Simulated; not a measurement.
# EuO (Fm-3m): phonons against volume, part 3 of 5

Aim: how the vibrations of EuO shift with volume, and the expansion that follows.

DFT PBEsol+U, scalar-relativistic, plane waves, PAW.

So far, highest frequency (cm⁻¹): step 6 (lattice dynamics at this volume, V/V0 1) 406.

### 8. Lattice dynamics at this volume, V/V0 1.015

The same q-mesh and k-mesh are kept at every volume, so that much of their error can cancel in the differences.

File input.yaml:

```yaml
crystal:
  lattice:
    - [0.0, 2.555635945, 2.555635945]
    - [2.555635945, 0.0, 2.555635945]
    - [2.555635945, 2.555635945, 0.0]
  atoms:
    - { symbol: Eu, position: [0.0, 0.0, 0.0], spin: -7.42 }
    - { symbol: O, position: [0.5, 0.5, 0.5] }
kpoints:
  mp_grid: { grid: [16, 16, 16] }
hamiltonian:
  xc: pbesol
  hubbard:
    sites: [{ species: Eu, l: f, u_eff: 6.0 }]
    projectors: ortho-atomic
scf:
  occupations: { method: gaussian, width: 0.15 }
  lower_state_search: "off"
  convergence: { dr2_threshold: 1.0e-10 }
output:
  eigenvalues: true
  populations: true
magnetization:
  spin_polarized: true
phonons:
  method: dfpt
  qmesh: [4, 4, 4]
  temperatures: { t_max: 1000, t_step: 50 }
  qpath:
    path:
      - [[0.0, 0.0, 0.0], [0.5, 0.0, 0.5], [0.625, 0.25, 0.625]]
      - [[0.375, 0.375, 0.75], [0.0, 0.0, 0.0], [0.5, 0.5, 0.5], [0.5, 0.25, 0.75], [0.5, 0.0, 0.5]]
    npoints: 10
```

On the command line:

```sh
$ dft run input.yaml --threads 8 --pin off --max-ram 16384MiB --backend cpu --events-out ev --progress --plain --runs-dir out
```

Numbers of over 12 decimals in the logs are rounded to 6 here.

The log of the run:

```text
[...]
Crystal: 2 atoms, lattice volume = 33.383 Å³
Basis set: ecut = 420 eV, 645 PW (Γ), exchange–correlation on 50×50×50 points (8 copies of the dense FFT grid, shifted against one another)
Bands: 20, of which v1, the nominal top of the filled ones, is band 12 counted from 1 (11 counted from 0)
Symmetry: 48 space group operations
[...]
ASR residual per site (eV/Å²): 3.44e-4 3.41e-6
  Γ frequencies (cm⁻¹): 0.00 0.00 0.00 162.35 162.35 162.35
--- Phonons (arbitrary-q DFPT): 8 irreducible q on the 4×4×4 mesh ---
[...]
interpolated dispersion: 62 rows × 6 modes
[...]
--- Löwdin populations: 2 sites ---
  site symbol       q [e]    m [muB]
     0     Eu     16.3649    -7.0996
     1      O      6.5821     0.1107
  spilling = 0.002303 (of n_electrons = 23.000000)
[key lines of the parts left out:]
SCF converged after 14 iterations
Magnetization: -7.0000 μB (8.0000 up, 15.0000 down)
Free energy (F): -9227.962568 eV
Fermi energy:    13.053510 eV
```

Wall time 13 min (8 threads of Arm Neoverse V1, shared host); peak memory 11 GiB.

No LO-TO term. The phonon branches at the labelled points (cm⁻¹):

```csv
point,branch 1,branch 2,branch 3,branch 4,branch 5,branch 6
Γ,0,0,0,162,162,162
halfway,69,69,116,197,197,353
X,94,94,137,197,197,270
halfway,94,104,134,214,236,267
U,91,123,126,248,257,298
jump to K,91,123,126,248,257,298
halfway,62,81,125,230,255,376
Γ,0,0,0,162,162,162
halfway,58,58,114,235,235,378
L,75,75,165,281,281,392
halfway,85,99,148,264,269,349
W,110,119,119,250,250,304
halfway,102,104,132,226,258,264
X,94,94,137,197,197,270
```

The phonon branches as a text plot (rows in cm⁻¹):

```
    394 |                                    ******
    378 |                      **           *      **
    361 |      *             **  *                   *
    344 |    ** *           *              *          *
    327 |        *         *      **                   **
    310 |   *                                            **
    294 |         **     **               *                **
    277 |           ***     ****               ********      * **
    260 |              *****    *   *         *       ***  ****
    243 |  *           * ******          *   *           **** *
    227 |               *      ***          *                *
    210 |             **          **       *                  **
    193 | * ***********             **  * *                     *
    176 | **                         *   *
    159 |*                            ***      *******
    143 |         ******    ****              *       ***      **
    126 |       **      ****    *            *           ******
    109 |      *       **   ***  *          *          ********
     92 |    **  ***********   *  **       *        *****     ***
     76 |   *  **           ******        *   ********
     59 |  * **                 *****    * ***
     42 |  **                     ***     *
     25 | *                         **  **
      8 |*                            ***
         Γ           X  U|K            Γ         L        W     X
```

No mode is imaginary beyond numerical noise at the solved wavevectors. The highest zone-centre mode (no LO–TO term) moved by -6.2 % for a volume change of +1.5 %.

### 9. Single point at a scaled cell, V/V0 0.985

Symmetry fixes every atom, so a single point at the scaled cell gives the energy and pressure of this member.

The cell differs from the one that the last finished run ended in (a 3.614 → 3.578 Å, b 3.614 → 3.578 Å, c 3.614 → 3.578 Å).

input.yaml, the sections that differ from step 8:

```yaml
crystal:
  lattice:
    - [0.0, 2.5302050446, 2.5302050446]
    - [2.5302050446, 0.0, 2.5302050446]
    - [2.5302050446, 2.5302050446, 0.0]
  atoms:
    - { symbol: Eu, position: [0.0, 0.0, 0.0], spin: -7.41 }
    - { symbol: O, position: [0.5, 0.5, 0.5] }
scf:
  occupations: { method: gaussian, width: 0.15 }
  lower_state_search: "off"
output:
  forces: true
  stress: true
  eigenvalues: true
  populations: true
  write_density: true
  write_potential: true
  elf: true
  volumetric_format: npy
# kpoints, hamiltonian, magnetization: as in step 8
# phonons: removed
```

The log of the run:

```text
[...]
Crystal: 2 atoms, lattice volume = 32.396 Å³
Basis set: ecut = 420 eV, 609 PW (Γ), exchange–correlation on 48×48×48 points (8 copies of the dense FFT grid, shifted against one another)
Bands: 20, of which v1, the nominal top of the filled ones, is band 12 counted from 1 (11 counted from 0)
Symmetry: 48 space group operations
[...]
k-point 144 ↓: bands = [... 8 lower, 12.4605, 12.4605, 12.5808, 12.5808, 12.6617, 12.6908, 12.7723, 16.6915, ... 4 higher]
Occupation matrices written to <dir>
--- Löwdin populations: 2 sites ---
  site symbol       q [e]    m [muB]
     0     Eu     16.3846    -7.1023
     1      O      6.5641     0.1136
  spilling = 0.002229 (of n_electrons = 23.000000)
[key lines of the parts left out:]
SCF converged after 12 iterations
Magnetization: -7.0000 μB (8.0000 up, 15.0000 down)
Free energy (F): -9227.962399 eV
Fermi energy:    13.555334 eV
P = ⅓ Tr σ = 1.4892 GPa (14.892 kbar)
```

It took 3.1 s on 8 threads; peak memory 0.52 GiB.

The cell carries a net spin moment of 7.00 μB and an absolute one of 7.21 μB.

### 10. Lattice dynamics at this volume, V/V0 0.985

Phonons at this volume give one point of F(V, T); meshes stay fixed along the series.

input.yaml, the sections that differ from step 9:

```yaml
crystal:
  lattice:
    - [0.0, 2.5302050446, 2.5302050446]
    - [2.5302050446, 0.0, 2.5302050446]
    - [2.5302050446, 2.5302050446, 0.0]
  atoms:
    - { symbol: Eu, position: [0.0, 0.0, 0.0], spin: -7.4 }
    - { symbol: O, position: [0.5, 0.5, 0.5] }
scf:
  occupations: { method: gaussian, width: 0.15 }
  lower_state_search: "off"
  convergence: { dr2_threshold: 1.0e-10 }
output:
  eigenvalues: true
  populations: true
phonons:
  method: dfpt
  qmesh: [4, 4, 4]
  temperatures: { t_max: 1000, t_step: 50 }
  qpath:
    path:
      - [[0.0, 0.0, 0.0], [0.5, 0.0, 0.5], [0.625, 0.25, 0.625]]
      - [[0.375, 0.375, 0.75], [0.0, 0.0, 0.0], [0.5, 0.5, 0.5], [0.5, 0.25, 0.75], [0.5, 0.0, 0.5]]
    npoints: 10
# kpoints, hamiltonian, magnetization: as in step 9
```

The log of the run:

```text
[...]
Crystal: 2 atoms, lattice volume = 32.396 Å³
Basis set: ecut = 420 eV, 609 PW (Γ), exchange–correlation on 48×48×48 points (8 copies of the dense FFT grid, shifted against one another)
Bands: 20, of which v1, the nominal top of the filled ones, is band 12 counted from 1 (11 counted from 0)
Symmetry: 48 space group operations
[...]
ASR residual per site (eV/Å²): 3.88e-4 8.50e-6
  Γ frequencies (cm⁻¹): 0.00 0.00 0.00 183.89 183.89 183.89
--- Phonons (arbitrary-q DFPT): 8 irreducible q on the 4×4×4 mesh ---
[...]
interpolated dispersion: 62 rows × 6 modes
[...]
--- Löwdin populations: 2 sites ---
  site symbol       q [e]    m [muB]
     0     Eu     16.3846    -7.1024
     1      O      6.5641     0.1136
  spilling = 0.002229 (of n_electrons = 23.000000)
[key lines of the parts left out:]
SCF converged after 14 iterations
Magnetization: -7.0000 μB (8.0000 up, 15.0000 down)
Free energy (F): -9227.962399 eV
Fermi energy:    13.555290 eV
```

Wall time 12 min (8 threads); peak memory 10 GiB; 78 min of CPU time.

No LO-TO term. Phonon branches along the path, in cm⁻¹:

```csv
point,branch 1,branch 2,branch 3,branch 4,branch 5,branch 6
Γ,0,0,0,184,184,184
halfway,69,69,123,216,216,361
X,96,96,145,213,213,280
halfway,97,108,142,230,250,278
U,96,128,132,264,270,311
jump to K,96,128,132,264,270,311
halfway,68,82,130,246,274,384
Γ,0,0,0,184,184,184
halfway,63,63,118,253,253,384
L,80,80,170,299,299,403
halfway,91,104,153,280,286,362
W,115,124,124,263,263,319
halfway,106,107,138,240,273,275
X,96,96,145,213,213,280
```

The phonon branches as a text plot (rows in cm⁻¹):

```
    402 |                                    *******
    385 |                      **           *       *
    367 |      *             **  *                   **
    350 |    ** *           *              *           *
    333 |        *         *      **                    *
    316 |   *     **      *                              ***
    299 |                *  ***           *    *******      *
    282 |           *****  *   **             *      ****    ****
    265 |  *             ****       *        *          *******
    248 |              **    *****       *  *               **
    231 |              *         ***       *                  **
    214 | * ***********             **    *                    **
    197 | **                         *  **
    179 |*                            **
    162 |                                      *******
    145 |        ********  *****              *       ***     ***
    128 |      **        ***    *            *           *****
    111 |    **        **   ***  *          *         *********
     94 |        ************  *  **       *        *****      **
     77 |   *  **            *****        *  ********
     60 |  * **                 *****    * **
     43 |   *                     ***     *
     26 | **                         *  **
      9 |*                            ***
         Γ           X  U|K            Γ         L        W     X
```

No mode is imaginary beyond numerical noise at the solved wavevectors. The highest zone-centre mode (no LO–TO term) moved by +6.3 % for a volume change of -1.5 %.

### 11. Single point at a scaled cell, V/V0 1.03

Symmetry fixes every atom, so a single point at the scaled cell gives the energy and pressure of this member.

input.yaml, the sections that differ from step 10:

```yaml
crystal:
  lattice:
    - [0.0, 2.5681637724, 2.5681637724]
    - [2.5681637724, 0.0, 2.5681637724]
    - [2.5681637724, 2.5681637724, 0.0]
  atoms:
    - { symbol: Eu, position: [0.0, 0.0, 0.0], spin: -7.41 }
    - { symbol: O, position: [0.5, 0.5, 0.5] }
scf:
  occupations: { method: gaussian, width: 0.15 }
  lower_state_search: "off"
output:
  forces: true
  stress: true
  eigenvalues: true
  populations: true
# kpoints, hamiltonian, magnetization: as in step 10
# phonons: removed
```

The log of the run:

```text
[...]
Crystal: 2 atoms, lattice volume = 33.876 Å³
Basis set: ecut = 420 eV, 645 PW (Γ), exchange–correlation on 50×50×50 points (8 copies of the dense FFT grid, shifted against one another)
Bands: 20, of which v1, the nominal top of the filled ones, is band 12 counted from 1 (11 counted from 0)
Symmetry: 48 space group operations
[...]
k-point 144 ↓: bands = [... 8 lower, 11.7361, 11.7361, 11.8425, 11.8425, 11.9126, 11.9366, 12.0215, 15.9408, ... 4 higher]
Occupation matrices written to <dir>
--- Löwdin populations: 2 sites ---
  site symbol       q [e]    m [muB]
     0     Eu     16.3554    -7.0984
     1      O      6.5908     0.1094
  spilling = 0.002340 (of n_electrons = 23.000000)
[key lines of the parts left out:]
SCF converged after 13 iterations
Magnetization: -7.0000 μB (8.0000 up, 15.0000 down)
Free energy (F): -9227.956278 eV
Fermi energy:    12.815961 eV
P = ⅓ Tr σ = -2.6530 GPa (-26.530 kbar)
```

It took 3.2 s on 8 threads; peak memory 0.53 GiB; 21 s of CPU time.

The cell carries a net spin moment of 7.00 μB and an absolute one of 7.20 μB.

### 12. Phonons, V/V0 1.03

Phonons at this volume give one point of F(V, T); meshes stay fixed along the series.

input.yaml, the sections that differ from step 11:

```yaml
crystal:
  lattice:
    - [0.0, 2.5681637724, 2.5681637724]
    - [2.5681637724, 0.0, 2.5681637724]
    - [2.5681637724, 2.5681637724, 0.0]
  atoms:
    - { symbol: Eu, position: [0.0, 0.0, 0.0], spin: -7.43 }
    - { symbol: O, position: [0.5, 0.5, 0.5] }
scf:
  occupations: { method: gaussian, width: 0.15 }
  lower_state_search: "off"
  convergence: { dr2_threshold: 1.0e-10 }
output:
  eigenvalues: true
  populations: true
phonons:
  method: dfpt
  qmesh: [4, 4, 4]
  temperatures: { t_max: 1000, t_step: 50 }
  qpath:
    path:
      - [[0.0, 0.0, 0.0], [0.5, 0.0, 0.5], [0.625, 0.25, 0.625]]
      - [[0.375, 0.375, 0.75], [0.0, 0.0, 0.0], [0.5, 0.5, 0.5], [0.5, 0.25, 0.75], [0.5, 0.0, 0.5]]
    npoints: 10
# kpoints, hamiltonian, magnetization: as in step 11
```

The log of the run:

```text
Engine: dft, aarch64-unknown-linux-gnu
Pseudopotentials: kind: paw
Pseudopotential: Eu, paw, valence charge 17, recommended cutoff 420 eV (normal), Eu.paw
Pseudopotential: O, paw, valence charge 6, recommended cutoff 420 eV (normal), O.paw
Functional definition: PBEsol
  exchange = pbesol_x
  correlation = pbesol_c
Crystal: 2 atoms, lattice volume = 33.876 Å³
Basis set: ecut = 420 eV, 645 PW (Γ), exchange–correlation on 50×50×50 points (8 copies of the dense FFT grid, shifted against one another)
Bands: 20, of which v1, the nominal top of the filled ones, is band 12 counted from 1 (11 counted from 0)
Symmetry: 48 space group operations
k-points: 349 of 4096 (irreducible under 8 space group operations, time reversal used)
Non-local potential: Eu, projectors of the file, l = 0: 3, l = 1: 2, l = 2: 2, l = 3: 3
Non-local potential: O, projectors of the file, l = 0: 2, l = 1: 2, l = 2: 1
PAW form: soft (Blöchl's): semilocal exchange-correlation on the pseudo side does not see the compensation charge
PAW frozen core: Eu, regenerated for the run's functional, and the local potential with it (the file was generated under x = pbe(κ = 0.804, μ = 0.219515), c = pbe(β = 0.066725))
PAW frozen core: O, regenerated for the run's functional, and the local potential with it (the file was generated under x = pbe(κ = 0.804, μ = 0.219515), c = pbe(β = 0.066725))
PAW one-centre angular grid: Eu, 590 points (default); XC on 64 Gauss nodes
PAW one-centre angular grid: O, 110 points (default); XC on 64 Gauss nodes
Initial density: superposition of atomic densities (chi_scale 0.1, normalization cell)
Starting moments: Σ|m| = 7.43 μB on 1 of 2 sites
Initial wavefunctions: pseudopotential atomic-orbital guess
Functional: x = pbesol(κ = 0.804, μ = 0.123457), c = pbesol(β = 0.046)
SCF iter   1: F=—  HF=-9226.971333 eV  |F-HF|=—  |Δ(HF+E_count)|=         —  Δρ=3.40e-1 (↑2.62e-1 ↓3.40e-1)  dr2=6.37e0  dr2_m=2.71e1  M=-7.000 μB ∫|m|=7.231 μB  β_m=1.00  ethr=3.10e-3  ⟨swp⟩=5.1  Hψ=55235  notcnv=0
preconditioner: auto → none  [insulator: Δε(μ)=1.803 eV  Ē_g=15.225 eV  σ=0.150 eV  W_gap=1.00  n_scr=14 (ndim 8)  ℏωp=29.2 eV  f_vac=0.000  D(μ)=0.00/eV (n_scr^D=0)  ε∞_Penn≈4.7]
SCF iter   2: F=—  HF=-9219.956684 eV  |F-HF|=—  |Δ(HF+E_count)|=    7.01e0  Δρ=5.02e-2 (↑3.04e-2 ↓5.02e-2)  dr2=3.93e-1  dr2_m=3.60e-1  M=-7.000 μB ∫|m|=7.226 μB  β_m=1.00  ethr=3.10e-3  ⟨swp⟩=3.2  Hψ=40434  notcnv=0  defer=844
SCF iter   3: F=—  HF=-9222.448387 eV  |F-HF|=—  |Δ(HF+E_count)|=    2.49e0  Δρ=1.71e-2 (↑1.08e-2 ↓1.71e-2)  dr2=1.35e-1  dr2_m=1.35e-2  M=-7.000 μB ∫|m|=7.208 μB  β_m=1.00  ethr=1.71e-3  ⟨swp⟩=3.5  Hψ=31068  notcnv=0  defer=875
SCF iter   4: F=—  HF=-9225.424495 eV  |F-HF|=—  |Δ(HF+E_count)|=    2.98e0  Δρ=7.22e-3 (↑7.21e-3 ↓7.22e-3)  dr2=1.45e-2  dr2_m=8.49e-3  M=-7.000 μB ∫|m|=7.208 μB  β_m=0.30  ethr=5.85e-4  ⟨swp⟩=2.7  Hψ=31932  notcnv=0  defer=954
[...]
SCF iter   8: F=—  HF=-9227.956311 eV  |F-HF|=—  |Δ(HF+E_count)|=   2.63e-3  Δρ=1.45e-3 (↑1.03e-3 ↓1.45e-3)  dr2=6.03e-4  dr2_m=3.48e-4  M=-7.000 μB ∫|m|=7.202 μB  β_m=0.65  ethr=1.67e-6  ⟨swp⟩=2.4  Hψ=23312  notcnv=0  defer=1108
SCF iter   9: F=—  HF=-9227.956509 eV  |F-HF|=—  |Δ(HF+E_count)|=   1.98e-4  Δρ=9.98e-4 (↑9.33e-4 ↓9.98e-4)  dr2=1.15e-3  dr2_m=1.60e-5  M=-7.000 μB ∫|m|=7.205 μB  β_m=0.47  ethr=1.67e-6  ⟨swp⟩=2.5  Hψ=22287  notcnv=0  defer=1105
[...]
SCF 1 converged in 14 iterations: F = -9227.956278 eV  dr2 = 1.32e-11
[...]
k-points: 145 of 4096
[...]
Starting moments: Σ|m| = 7.43 μB on 1 of 2 sites; this step starts from the density that it was given
[...]
spin=Collinear: Kerker preconditioning applied to the charge; magnetization (m = ρ↑ − ρ↓) channel mixes plain (no charge-response kernel on spin).
[...]
SCF 2 converged in 2 iterations: F = -9227.956278 eV  dr2 = 1.34e-11
[...]
SCF 3 converged in 7 iterations: F = -9227.956136 eV  dr2 = 1.83e-11
NSCF: frozen V_eff on 294 k-points
DFPT response loops at Γ: preconditioner auto → none (the input reference at scf.mixing.eps_inf says where Resta's filter doesn't serve); β = 0.30; Broyden in place of MSR1
── the response to a field inside a basis, on 18×18×18 k-points: an SCF that follows is theirs, and a resumed run solves both again ──
Bands: 16, of which v1, the nominal top of the filled ones, is band 12 counted from 1 (11 counted from 0)
k-points: 570
[...]
Eigensolver: Dense (1140 Hₖ)
[...]
SCF 1 converged in 7 iterations: F = -9227.959118 eV  dr2 = 2.06e-11
[...]
DFPT response loops at Γ: mixed as the last ones told, above
DFPT response loops at Γ: preconditioner auto → Kerker (q_TF=auto, 2.558 Å⁻¹) (partly filled bands, converged f_vac=0.000); β = 1.00, the filter's whole step (`scf.mixing.beta` (0.30) is not read by the response loops under this deck's `scf.mixing.preconditioner`; to damp them name `kerker` or `kerker_dos`, under which they read `scf.mixing.beta`, and type it under 1.00, their step now; both keys bind the ground state too); Broyden in place of MSR1
NSCF: frozen V_eff on 145 k-points
NSCF: frozen V_eff on 1632 k-points
DFPT response loops at q = (0, 0, 0.25) (fractional): preconditioner auto → Kerker (q_TF=auto, 2.558 Å⁻¹) (partly filled bands, converged f_vac=0.000); β = 1.00, the filter's whole step (`scf.mixing.beta` (0.30) is not read by the response loops under this deck's `scf.mixing.preconditioner`; to damp them name `kerker` or `kerker_dos`, under which they read `scf.mixing.beta`, and type it under 1.00, their step now; both keys bind the ground state too); Anderson in place of MSR1
NSCF: frozen V_eff on 834 k-points
DFPT response loops at q = (0, 0, -0.5) (fractional): mixed as the last ones told, above
NSCF: frozen V_eff on 1296 k-points
DFPT response loops at q = (0, 0.25, 0.25) (fractional): mixed as the last ones told, above
NSCF: frozen V_eff on 4352 k-points
DFPT response loops at q = (0, 0.25, -0.5) (fractional): mixed as the last ones told, above
NSCF: frozen V_eff on 2320 k-points
DFPT response loops at q = (0, 0.25, -0.25) (fractional): mixed as the last ones told, above
NSCF: frozen V_eff on 698 k-points
DFPT response loops at q = (0, -0.5, -0.5) (fractional): mixed as the last ones told, above
NSCF: frozen V_eff on 1178 k-points
DFPT response loops at q = (0.25, -0.5, -0.25) (fractional): mixed as the last ones told, above
```

It took 14 min on 8 threads; peak memory 11 GiB.

The run was cut off at its time limit.

The program's message: “Warning: RAYON”

(Part 3 of 5 ends here.)

[Logs are printed without paths, hosts, clocks, repeated set-up lines and the standing remarks that a program may print on its own settings, such as how far it seeks lower states.]

[Hosts, paths, dates, database ids (printed as entryN), source tags and the programs' standing remarks are cut or masked in the printed files.]

[A step with changed settings may run another functional than the one named; its input shows which.]

[Of the runs on displaced cells, only some may be shown.]
